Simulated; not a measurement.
# The substitutional impurity P_O in SrO (Fm-3m) at charge −1

One charge state (−1) of a substitutional impurity in SrO (Fm-3m), run in a cell of 54 host atoms with 1 O taken out and 1 P put in.

Method: plane-wave PAW DFT, r2SCAN; relaxation and single points of a defect supercell at fixed charge in a uniform background.

## Step 1: The starting structure

The cell holds 54 atoms: 27 Sr, 26 O and 1 P. Its edges and angles: a = 10.947 Å, b = 10.947 Å, c = 10.947 Å, α = 60.0°, β = 60.0°, γ = 60.0°. It derives from SrO (space group Fm-3m). Nearest the centre at fractional (0.667, 0.667, 0.333): P52 at 0.00 Å, Sr27 at 2.58 Å, Sr33 at 2.58 Å, Sr31 at 2.58 Å, Sr43 at 2.58 Å, Sr45 at 2.58 Å, Sr49 at 2.58 Å, O46 at 3.65 Å. The cell carries charge −1.

Coordinates:

```xyz
54
Lattice="0.0000 7.7404 7.7404 7.7404 0.0000 7.7404 7.7404 7.7404 0.0000" Properties=species:S:1:pos:R:3 pbc="T T T"
Sr    2.5801    2.5801    2.5801
O     0.0000    0.0000    0.0000
Sr    5.1603    5.1603    2.5801
O     2.5801    2.5801    0.0000
Sr    7.7404    7.7404    2.5801
O     5.1603    5.1603    0.0000
Sr    5.1603    2.5801    5.1603
O     2.5801    0.0000    2.5801
Sr    7.7404    5.1603    5.1603
O     5.1603    2.5801    2.5801
Sr   10.3205    7.7404    5.1603
O     7.7404    5.1603    2.5801
Sr    7.7404    2.5801    7.7404
O     5.1603    0.0000    5.1603
Sr   10.3205    5.1603    7.7404
O     7.7404    2.5801    5.1603
Sr   12.9007    7.7404    7.7404
O    10.3205    5.1603    5.1603
Sr    2.5801    5.1603    5.1603
O     0.0000    2.5801    2.5801
Sr    5.1603    7.7404    5.1603
O     2.5801    5.1603    2.5801
Sr    7.7404   10.3205    5.1603
O     5.1603    7.7404    2.5801
Sr    5.1603    5.1603    7.7404
O     2.5801    2.5801    5.1603
Sr    7.7404    7.7404    7.7404
O     5.1603    5.1603    5.1603
Sr   10.3205   10.3205    7.7404
O     7.7404    7.7404    5.1603
Sr    7.7404    5.1603   10.3205
O     5.1603    2.5801    7.7404
Sr   10.3205    7.7404   10.3205
O     7.7404    5.1603    7.7404
Sr   12.9007   10.3205   10.3205
O    10.3205    7.7404    7.7404
Sr    2.5801    7.7404    7.7404
O     0.0000    5.1603    5.1603
Sr    5.1603   10.3205    7.7404
O     2.5801    7.7404    5.1603
Sr    7.7404   12.9007    7.7404
O     5.1603   10.3205    5.1603
Sr    5.1603    7.7404   10.3205
O     2.5801    5.1603    7.7404
Sr    7.7404   10.3205   10.3205
O     5.1603    7.7404    7.7404
Sr   10.3205   12.9007   10.3205
O     7.7404   10.3205    7.7404
Sr    7.7404    7.7404   12.9007
O     5.1603    5.1603   10.3205
Sr   10.3205   10.3205   12.9007
P     7.7404    7.7404   10.3205
Sr   12.9007   12.9007   12.9007
O    10.3205   10.3205   10.3205
```

The host's dielectric constants go in as inputs: 3.86 for the electrons alone, 21.43 with the ions, computed on the host (DFPT, PBEsol, on the r2SCAN cell), and a cell off the functional's own equilibrium shifts the ionic part.

The cell's shortest repeat is 10.9 Å.

## Step 2: Geometry, r2SCAN

Each atom starts 0.05 Å or so off its site in a random direction: a symmetric start keeps its symmetry, and would miss off-centre moves and Jahn–Teller distortions. Forces are taken at one point at (¼, ¼, ¼). The cell holds 1 electron more than the neutral one, with a uniform background that keeps it neutral on the whole.

qm1.relax/input.yaml reads:

```yaml
crystal:
  lattice:
    - [0.0, 2.58013597, 2.58013597]
    - [2.58013597, 0.0, 2.58013597]
    - [2.58013597, 2.58013597, 0.0]
  atoms:
    - { symbol: Sr, position: [0.5, 0.5, 0.5] }
    - { symbol: O, position: [0.0, 0.0, 0.0] }
  supercell: [3, 3, 3]
  defects: [{ substitution: { at: 51, symbol: P } }]
total_charge: -1
basis:
  ecutwfc: 500
  xc_grid: 2
hamiltonian:
  xc: r2scan
  pseudopotentials: { kind: paw, paw: { folder: soft_1 } }
kpoints:
  mp_grid: { grid: [1, 1, 1], shift: [0.25, 0.25, 0.25] }
scf:
  occupations: { method: fixed }
  max_iter: 100
output:
  forces: true
  charged_corrections: { epsilon: 3.86, static_epsilon: 21.43 }
relax:
  f_tol: 0.02
  max_steps: 80
  random_displacement: { amplitude: 0.05, seed: 8135 }
checkpoint:
  write: "../qm1.relax.run"
  compress: false
  write_wavefunctions: true
  write_every: 100000
```

Command:

```bash
> dft run input.yaml --threads 4 --pin off --max-ram 15073MiB --backend cpu --events-out ev --progress --plain --runs-dir out
```

Numbers of over 12 decimals in the logs are rounded to 6 here.

What it wrote:

```text
[... repeated set-up lines and file paths are left out, and long positions are rounded to six places ...]
Engine: dft, x86_64-unknown-linux-gnu
Pseudopotentials: kind: paw
Pseudopotential: Sr, paw, valence charge 10, recommended cutoff 500 eV (meta_gga), soft_1/Sr.paw
Pseudopotential: O, paw, valence charge 6, recommended cutoff 500 eV (meta_gga), soft_1/O.paw
Pseudopotential: P, paw, valence charge 5, recommended cutoff 500 eV (meta_gga), soft_1/P.paw
Functional definition: r2SCAN
  parameter k0 = 0.174
  parameter k1 = 0.065
  parameter a1 = 4.9479
  exchange = r2scan_x(k0 = k0, k1 = k1, a1 = a1)
  correlation = r2scan_c
Crystal: 54 atoms, lattice volume = 927.516 Å³
Basis set: ecut = 500 eV, 23505 PW (Γ), exchange–correlation on 160×160×160 points (8 copies of the dense FFT grid, shifted against one another)
Bands: 270, of which v1, the nominal top of the filled ones, is band 216 counted from 1 (215 counted from 0)
Symmetry: 1 space group operations
k-points: 1
Non-local potential: Sr, projectors of the file, l = 0: 3, l = 1: 2, l = 2: 2
Non-local potential: O, projectors of the file, l = 0: 2, l = 1: 2, l = 2: 1
Non-local potential: P, projectors of the file, l = 0: 2, l = 1: 2, l = 2: 1
PAW form: soft (Blöchl's): semilocal exchange-correlation on the pseudo side does not see the compensation charge
PAW frozen core: Sr, regenerated for the run's functional (the file was generated under x = pbe(κ = 0.804, μ = 0.219515), c = pbe(β = 0.066725))
PAW frozen core: O, regenerated for the run's functional (the file was generated under x = pbe(κ = 0.804, μ = 0.219515), c = pbe(β = 0.066725))
PAW frozen core: P, regenerated for the run's functional (the file was generated under x = pbe(κ = 0.804, μ = 0.219515), c = pbe(β = 0.066725))
PAW one-centre angular grid: Sr, 302 points (default); XC on 160 Gauss nodes
PAW one-centre angular grid: O, 302 points (default); XC on 160 Gauss nodes
PAW one-centre angular grid: P, 302 points (default); XC on 160 Gauss nodes
Initial density: superposition of atomic densities (chi_scale 0.1, normalization cell, long waves kept (reshape's long-wave potential 0.19 eV rms))
Initial wavefunctions: pseudopotential atomic-orbital guess
Functional: x = r2scan, c = r2scan; τ floored in thin density (d = 2e-4 eV/Å³)
SCF iter   1: F=—  HF=-111613.573021 eV  |F-HF|=—  |Δ(HF+E_count)|=         —  Δρ=8.48e-2  dr2=7.44e1  dr2_τ=2.19e0  ethr=3.10e-3  ⟨swp⟩=9.0  Hψ=1035  notcnv=0  defer=51
preconditioner: auto → Resta (q_TF=auto, 2.402 Å⁻¹)  ε∞=3.2  [insulator: Δε(μ)=1.734 eV  Ē_g=15.924 eV  n_scr=228 (ndim 8)  ℏωp=23.7 eV  f_vac=0.000  ε∞_Penn≈3.2]
SCF iter   2: F=—  HF=-111606.013053 eV  |F-HF|=—  |Δ(HF+E_count)|=    7.56e0  Δρ=3.49e-2  dr2=1.50e1  dr2_τ=2.06e0  ethr=3.10e-3  ⟨swp⟩=7.0  Hψ=557  notcnv=0  defer=54
SCF iter   3: F=—  HF=-111604.835445 eV  |F-HF|=—  |Δ(HF+E_count)|=    1.18e0  Δρ=1.60e-2  dr2=3.17e0  dr2_τ=1.49e-1  ethr=3.10e-3  ⟨swp⟩=8.0  Hψ=375  notcnv=0  defer=51
SCF iter   4: F=—  HF=-111605.552592 eV  |F-HF|=—  |Δ(HF+E_count)|=   7.17e-1  Δρ=4.85e-3  dr2=2.69e-1  dr2_τ=1.47e-2  ethr=7.33e-4  ⟨swp⟩=7.0  Hψ=388  notcnv=0  defer=54
SCF iter   5: F=—  HF=-111605.602352 eV  |F-HF|=—  |Δ(HF+E_count)|=   4.98e-2  Δρ=1.88e-3  dr2=2.67e-2  dr2_τ=3.10e-3  ethr=6.23e-5  ⟨swp⟩=8.0  Hψ=472  notcnv=0  defer=52
SCF iter   6: F=—  HF=-111605.600525 eV  |F-HF|=—  |Δ(HF+E_count)|=   1.83e-3  Δρ=7.24e-4  dr2=3.71e-3  dr2_τ=5.34e-4  ethr=6.17e-6  ⟨swp⟩=3.0  Hψ=413  notcnv=0  defer=52
SCF iter   7: F=—  HF=-111605.602471 eV  |F-HF|=—  |Δ(HF+E_count)|=   1.95e-3  Δρ=1.71e-4  dr2=2.06e-4  dr2_τ=2.22e-5  ethr=8.58e-7  ⟨swp⟩=2.0  Hψ=437  notcnv=0  defer=52
SCF iter   8: F=—  HF=-111605.602547 eV  |F-HF|=—  |Δ(HF+E_count)|=   7.58e-5  Δρ=5.27e-5  dr2=2.03e-5  dr2_τ=1.88e-6  ethr=4.76e-8  ⟨swp⟩=2.0  Hψ=409  notcnv=0  defer=52
SCF iter   9: F=-111605.602545 eV  HF=-111605.602549 eV  |F-HF|=4.04e-6  |Δ(HF+E_count)|=   2.07e-6  Δρ=2.73e-5  dr2=5.59e-6  dr2_τ=6.97e-7  ethr=2.31e-9  ⟨swp⟩=6.0  Hψ=961  notcnv=0
SCF 1 converged in 9 iterations: F = -111605.602545 eV  dr2 = 5.59e-6
  greatest PAW one-centre occupation: 0.989 electrons in one spin orbital (limit 2), on the Sr atom at site 44 (counted from 0), in its partial waves of l = 0
relax step   1: F+E_penalty+E_count = -111605.60254512 eV  Δ(F+E_penalty+E_count) = +0.000e0 eV  max|allowed force component| = 3.403e0 eV/Å  Δτ_max = 0.0000 Å  (9 SCF iters, dr2 threshold 1.00e-5 eV, accepted)
[... the SCF cycles and remarks between the steps are left out from here to the last step ...]
relax step   2: F+E_penalty+E_count = -111607.57212054 eV  Δ(F+E_penalty+E_count) = -1.970e0 eV  max|allowed force component| = 4.871e-1 eV/Å  Δτ_max = 0.1949 Å  (6 SCF iters, dr2 threshold 1.00e-4 eV, accepted)
relax step   3: F+E_penalty+E_count = -111607.80734403 eV  Δ(F+E_penalty+E_count) = -2.352e-1 eV  max|allowed force component| = 2.669e-1 eV/Å  Δτ_max = 0.0994 Å  (7 SCF iters, dr2 threshold 1.48e-5 eV, accepted)
relax step   4: F+E_penalty+E_count = -111607.84770965 eV  Δ(F+E_penalty+E_count) = -4.037e-2 eV  max|allowed force component| = 1.435e-2 eV/Å  Δτ_max = 0.0239 Å  (5 SCF iters, dr2 threshold 4.45e-6 eV, accepted)
iter 1 solved again at ethr=9.30e-10 eV; its pass at ethr=3.10e-3 eV (dr2=4.02e-6 eV) is discarded
SCF iter   1: F=—  HF=-111607.847710 eV  |F-HF|=—  |Δ(HF+E_count)|=         —  Δρ=2.32e-5  dr2=4.02e-6  dr2_τ=6.44e-7  ethr=9.30e-10  ⟨swp⟩=1.0  Hψ=687  notcnv=0  defer=52
SCF iter   2: F=—  HF=-111607.847710 eV  |F-HF|=—  |Δ(HF+E_count)|=   6.91e-7  Δρ=1.28e-5  dr2=1.27e-6  dr2_τ=1.41e-7  ethr=9.30e-10  ⟨swp⟩=2.0  Hψ=301  notcnv=0  defer=52
SCF iter   3: F=—  HF=-111607.847711 eV  |F-HF|=—  |Δ(HF+E_count)|=   5.83e-7  Δρ=7.59e-6  dr2=4.82e-7  dr2_τ=6.06e-8  ethr=2.93e-10  ⟨swp⟩=3.0  Hψ=419  notcnv=0  defer=52
SCF iter   4: F=-111607.847711 eV  HF=-111607.847711 eV  |F-HF|=1.16e-10  |Δ(HF+E_count)|=   1.66e-8  Δρ=9.36e-7  dr2=7.54e-9  dr2_τ=7.69e-10  ethr=2.31e-11  ⟨swp⟩=3.0  Hψ=1207  notcnv=0
SCF 5 converged in 4 iterations: F = -111607.847711 eV  dr2 = 7.54e-9
relax step   5: F+E_penalty+E_count = -111607.84771093 eV  Δ(F+E_penalty+E_count) = -1.274e-6 eV  max|allowed force component| = 1.408e-2 eV/Å  Δτ_max = 0.0000 Å  (4 SCF iters, accepted)
NSCF: frozen V_eff on 1 k-points
the band table was solved once a step of the walk had ended and its energy, with any forces and stress, was formed, with the checks that follow a solve (1425 applications of the Hamiltonian). They found nothing against the state; [...]
iter 1 solved again at ethr=1.79e-12 eV; its pass at ethr=3.10e-3 eV (dr2=7.73e-9 eV) is discarded
SCF iter   1: F=—  HF=-111607.847711 eV  |F-HF|=—  |Δ(HF+E_count)|=         —  Δρ=9.38e-7  dr2=7.55e-9  dr2_τ=7.70e-10  ethr=1.79e-12  ⟨swp⟩=2.0  Hψ=935  notcnv=0
SCF iter   2: F=-111607.847711 eV  HF=-111607.847711 eV  |F-HF|=4.07e-10  |Δ(HF+E_count)|=  9.17e-10  Δρ=4.99e-7  dr2=2.30e-9  dr2_τ=1.73e-10  ethr=1.75e-12  ⟨swp⟩=3.0  Hψ=653  notcnv=0
SCF 6 converged in 2 iterations: F = -111607.847711 eV  dr2 = 2.30e-9
NSCF: frozen V_eff on 1 k-points
the band table was solved once a step of the walk had ended and its energy, with any forces and stress, was formed, with the checks that follow a solve (960 applications of the Hamiltonian). They found nothing against the state; [...]
SCF converged after 2 iterations
Free energy (F): -111607.847711 eV
Harris-Foulkes:  -111607.847711 eV  (|F-HF|=4.07e-10)
Internal energy: -111607.847711 eV  (E = F + TS)
E sigma→0 (E₀):  -111607.847711 eV
Fermi energy:    9.279584 eV
--- Per-component energies (eV) ---
  E_band       = -1853.327039
  E_kinetic    = 10888.716923
  E_local      = -23791.322510  (includes V_loc(G=0)·N_el)
  E_nonlocal   = 7662.309048
  E_hartree    = 6369.752266
  E_xc         = -6441.603762
  E_vxc        = -7431.934498  (∫ρ·V_xc dr)
  E_paw        = -78064.637720  (= ΣΔE_a)
  E_vpaw       = -2343.927876  (= ΣTr[D̂ρ^β])
  E_aug_tail   = 0.007036  (compensation charges beyond the density's cutoff)
  E_vtau       = 423.320114  (kinetic-family band-sum trace: ∫τ·v_τ [+ j·A + Jᵃ·Aᵃ] dr)
  E_ewald      = -28226.204704
  E_core_change = -4.864289  (= ΣΔE_core)
  E_smearing   = -0.000000  (= −TS)
  E_closure    = -0.000000  (closes the sum)
  E_deformation_potential = -18.737468  (in the stress; not in F)
  Σ components = -111607.847711   (vs F -111607.847711, Δ=0.00e0)
--- Forces (eV/Å), atoms counted from 1 ---
  atom   1  Sr     0.00252889     0.00414832     0.00177460
  atom   2  O      0.00141338     0.00152015     0.00143469
  [... 24 atoms left out ...]
  atom  27  Sr     0.00312844    -0.01074464    -0.00503230
  [... 3 atoms left out ...]
  atom  31  Sr     0.00040861    -0.00586426    -0.00488122
  [... 1 atom left out ...]
  atom  33  Sr     0.00087867     0.00005495    -0.00007230
  [... 2 atoms left out ...]
  atom  36  O     -0.00788149     0.00123912     0.00934481
  [... 6 atoms left out ...]
  atom  43  Sr    -0.00424384    -0.00120703     0.00409355
  [... 1 atom left out ...]
  atom  45  Sr    -0.00289339     0.00150555     0.00922120
  [... 2 atoms left out ...]
  atom  48  O     -0.00101236    -0.01062319     0.01358573
  atom  49  Sr    -0.00360391     0.00829704     0.00074790
  [... 2 atoms left out ...]
  atom  52  P      0.00185510     0.00146793    -0.00460950
  [... 1 atom left out ...]
  atom  54  O     -0.00716091    -0.01026293    -0.00219257
  max |Σ_I F_I| component: 1.47e-2 eV/Å
--- Charged-cell corrections in eV (Makov–Payne, q = -1.000 e, ε = 21.430) ---
  F (periodic)     = -111607.847711  (uncorrected; the corrections below are reported, never added to it)
  E_corr1          = +0.099502  (monopole, q²α_M/2εL)
  F Makov-Payne    = -111607.748209  (F + E_corr1; no measured alignment; for a localised charge, not one spread in a band: unchecked)
  no potential alignment in this run, which stands beside a crystal: run the host's input off dft write-host-input, and read the two finished runs by dft place-levels (neither reads a slab, a wire or a sheet, whose cell leaves a vacuum)
--- Band table (eV) ---
  k-point 0: bands = ["-25.7967", "-25.7636", "-25.7307", "-25.7300", [... 262 left out ...] "15.6147", "15.6151", "15.6428", "15.9788"]
--- Relaxed structure (5 steps of the walk, 5 accepted, 0 SCFs on fresh bases) ---
  F+E_penalty+E_count = -111607.84771093 eV   max|allowed force component| = 1.408e-2 eV/Å
  atoms:
    - { symbol: Sr, position: [0.167445, 0.166251, 0.167596] }
    - { symbol: O, position: [0.004393, 0.003293, -0.002990] }
    [... 24 atoms left out ...]
    - { symbol: Sr, position: [0.490625, 0.489074, 0.511380] }
    [... 3 atoms left out ...]
    - { symbol: Sr, position: [0.490410, 0.843720, 0.156811] }
    [... 1 atom left out ...]
    - { symbol: Sr, position: [0.490127, 0.843410, 0.511011] }
    [... 2 atoms left out ...]
    - { symbol: O, position: [0.326458, 0.666305, 0.674944] }
    [... 6 atoms left out ...]
    - { symbol: Sr, position: [0.844883, 0.489078, 0.156920] }
    [... 1 atom left out ...]
    - { symbol: Sr, position: [0.844422, 0.488929, 0.511196] }
    [... 2 atoms left out ...]
    - { symbol: O, position: [0.667430, 0.325224, 0.675046] }
    - { symbol: Sr, position: [0.844469, 0.843633, 0.156484] }
    [... 2 atoms left out ...]
    - { symbol: P, position: [0.667611, 0.666371, 0.333768] }
    [... 1 atom left out ...]
    - { symbol: O, position: [0.667493, 0.666197, 0.674908] }
```

Run time: 2.5 min. Hardware: 4 threads of Intel Xeon Platinum 8175M at 2.50GHz (Skylake/Cascade Lake), shared host; peak memory 2.3 GiB; 9 min of CPU time.

Step by step:

| step | energy less that of the first step (eV) | largest force component (eV/Å) |
| --- | --- | --- |
| 1 | 0.0000 | 3.4034 |
| 2 | -1.9696 | 0.4871 |
| 3 | -2.2048 | 0.2669 |
| 4 | -2.2452 | 0.0143 |
| 5 | -2.2452 | 0.0141 |

The atoms that moved most (Å, from the sites as typed, ahead of the random displacement, the mean shift of all atoms taken out):

| atom | dx | dy | dz | length |
| --- | --- | --- | --- | --- |
| Sr49 | -0.001 | -0.003 | 0.162 | 0.162 |
| Sr43 | -0.162 | 0.003 | 0.001 | 0.162 |
| Sr45 | -0.001 | 0.162 | -0.004 | 0.162 |
| Sr33 | 0.161 | -0.002 | -0.002 | 0.161 |
| Sr31 | 0.002 | -0.161 | 0.002 | 0.161 |
| Sr27 | 0.002 | 0.005 | -0.161 | 0.161 |
| O38 | 0.000 | -0.061 | 0.061 | 0.086 |
| O14 | -0.060 | -0.001 | 0.061 | 0.086 |

The largest force component ends at 0.0141 eV/Å, within the tolerance of 0.02 eV/Å. The energy fell by 2.25 eV, counted from the randomly displaced start.

Neighbours of P52 at the end:

| atom | distance (Å) |
| --- | --- |
| Sr49 | 2.741 |
| Sr43 | 2.741 |
| Sr31 | 2.741 |
| Sr45 | 2.742 |
| Sr33 | 2.742 |
| Sr27 | 2.742 |
| O16 | 3.732 |
| O40 | 3.733 |
| O50 | 3.733 |
| O54 | 3.733 |
| O34 | 3.733 |
| O46 | 3.733 |
| O14 | 3.733 |
| O38 | 3.734 |
| O10 | 3.734 |
| O22 | 3.734 |

[end of part 1 of 2]

[Logs are printed without paths, hosts, clocks, repeated set-up lines and the standing remarks that a program may print on its own settings, such as how far it seeks lower states.]

[Hosts, paths, dates, database ids (printed as entryN), source tags and the programs' standing remarks are cut or masked in the printed files.]

[A defect's name tells the site on which it was built; relaxed atoms can leave that site.]

[For some hosts the program warned that the k-mesh of the response run may be too coarse for force constants and the static dielectric constant; such warnings are not shown here.]
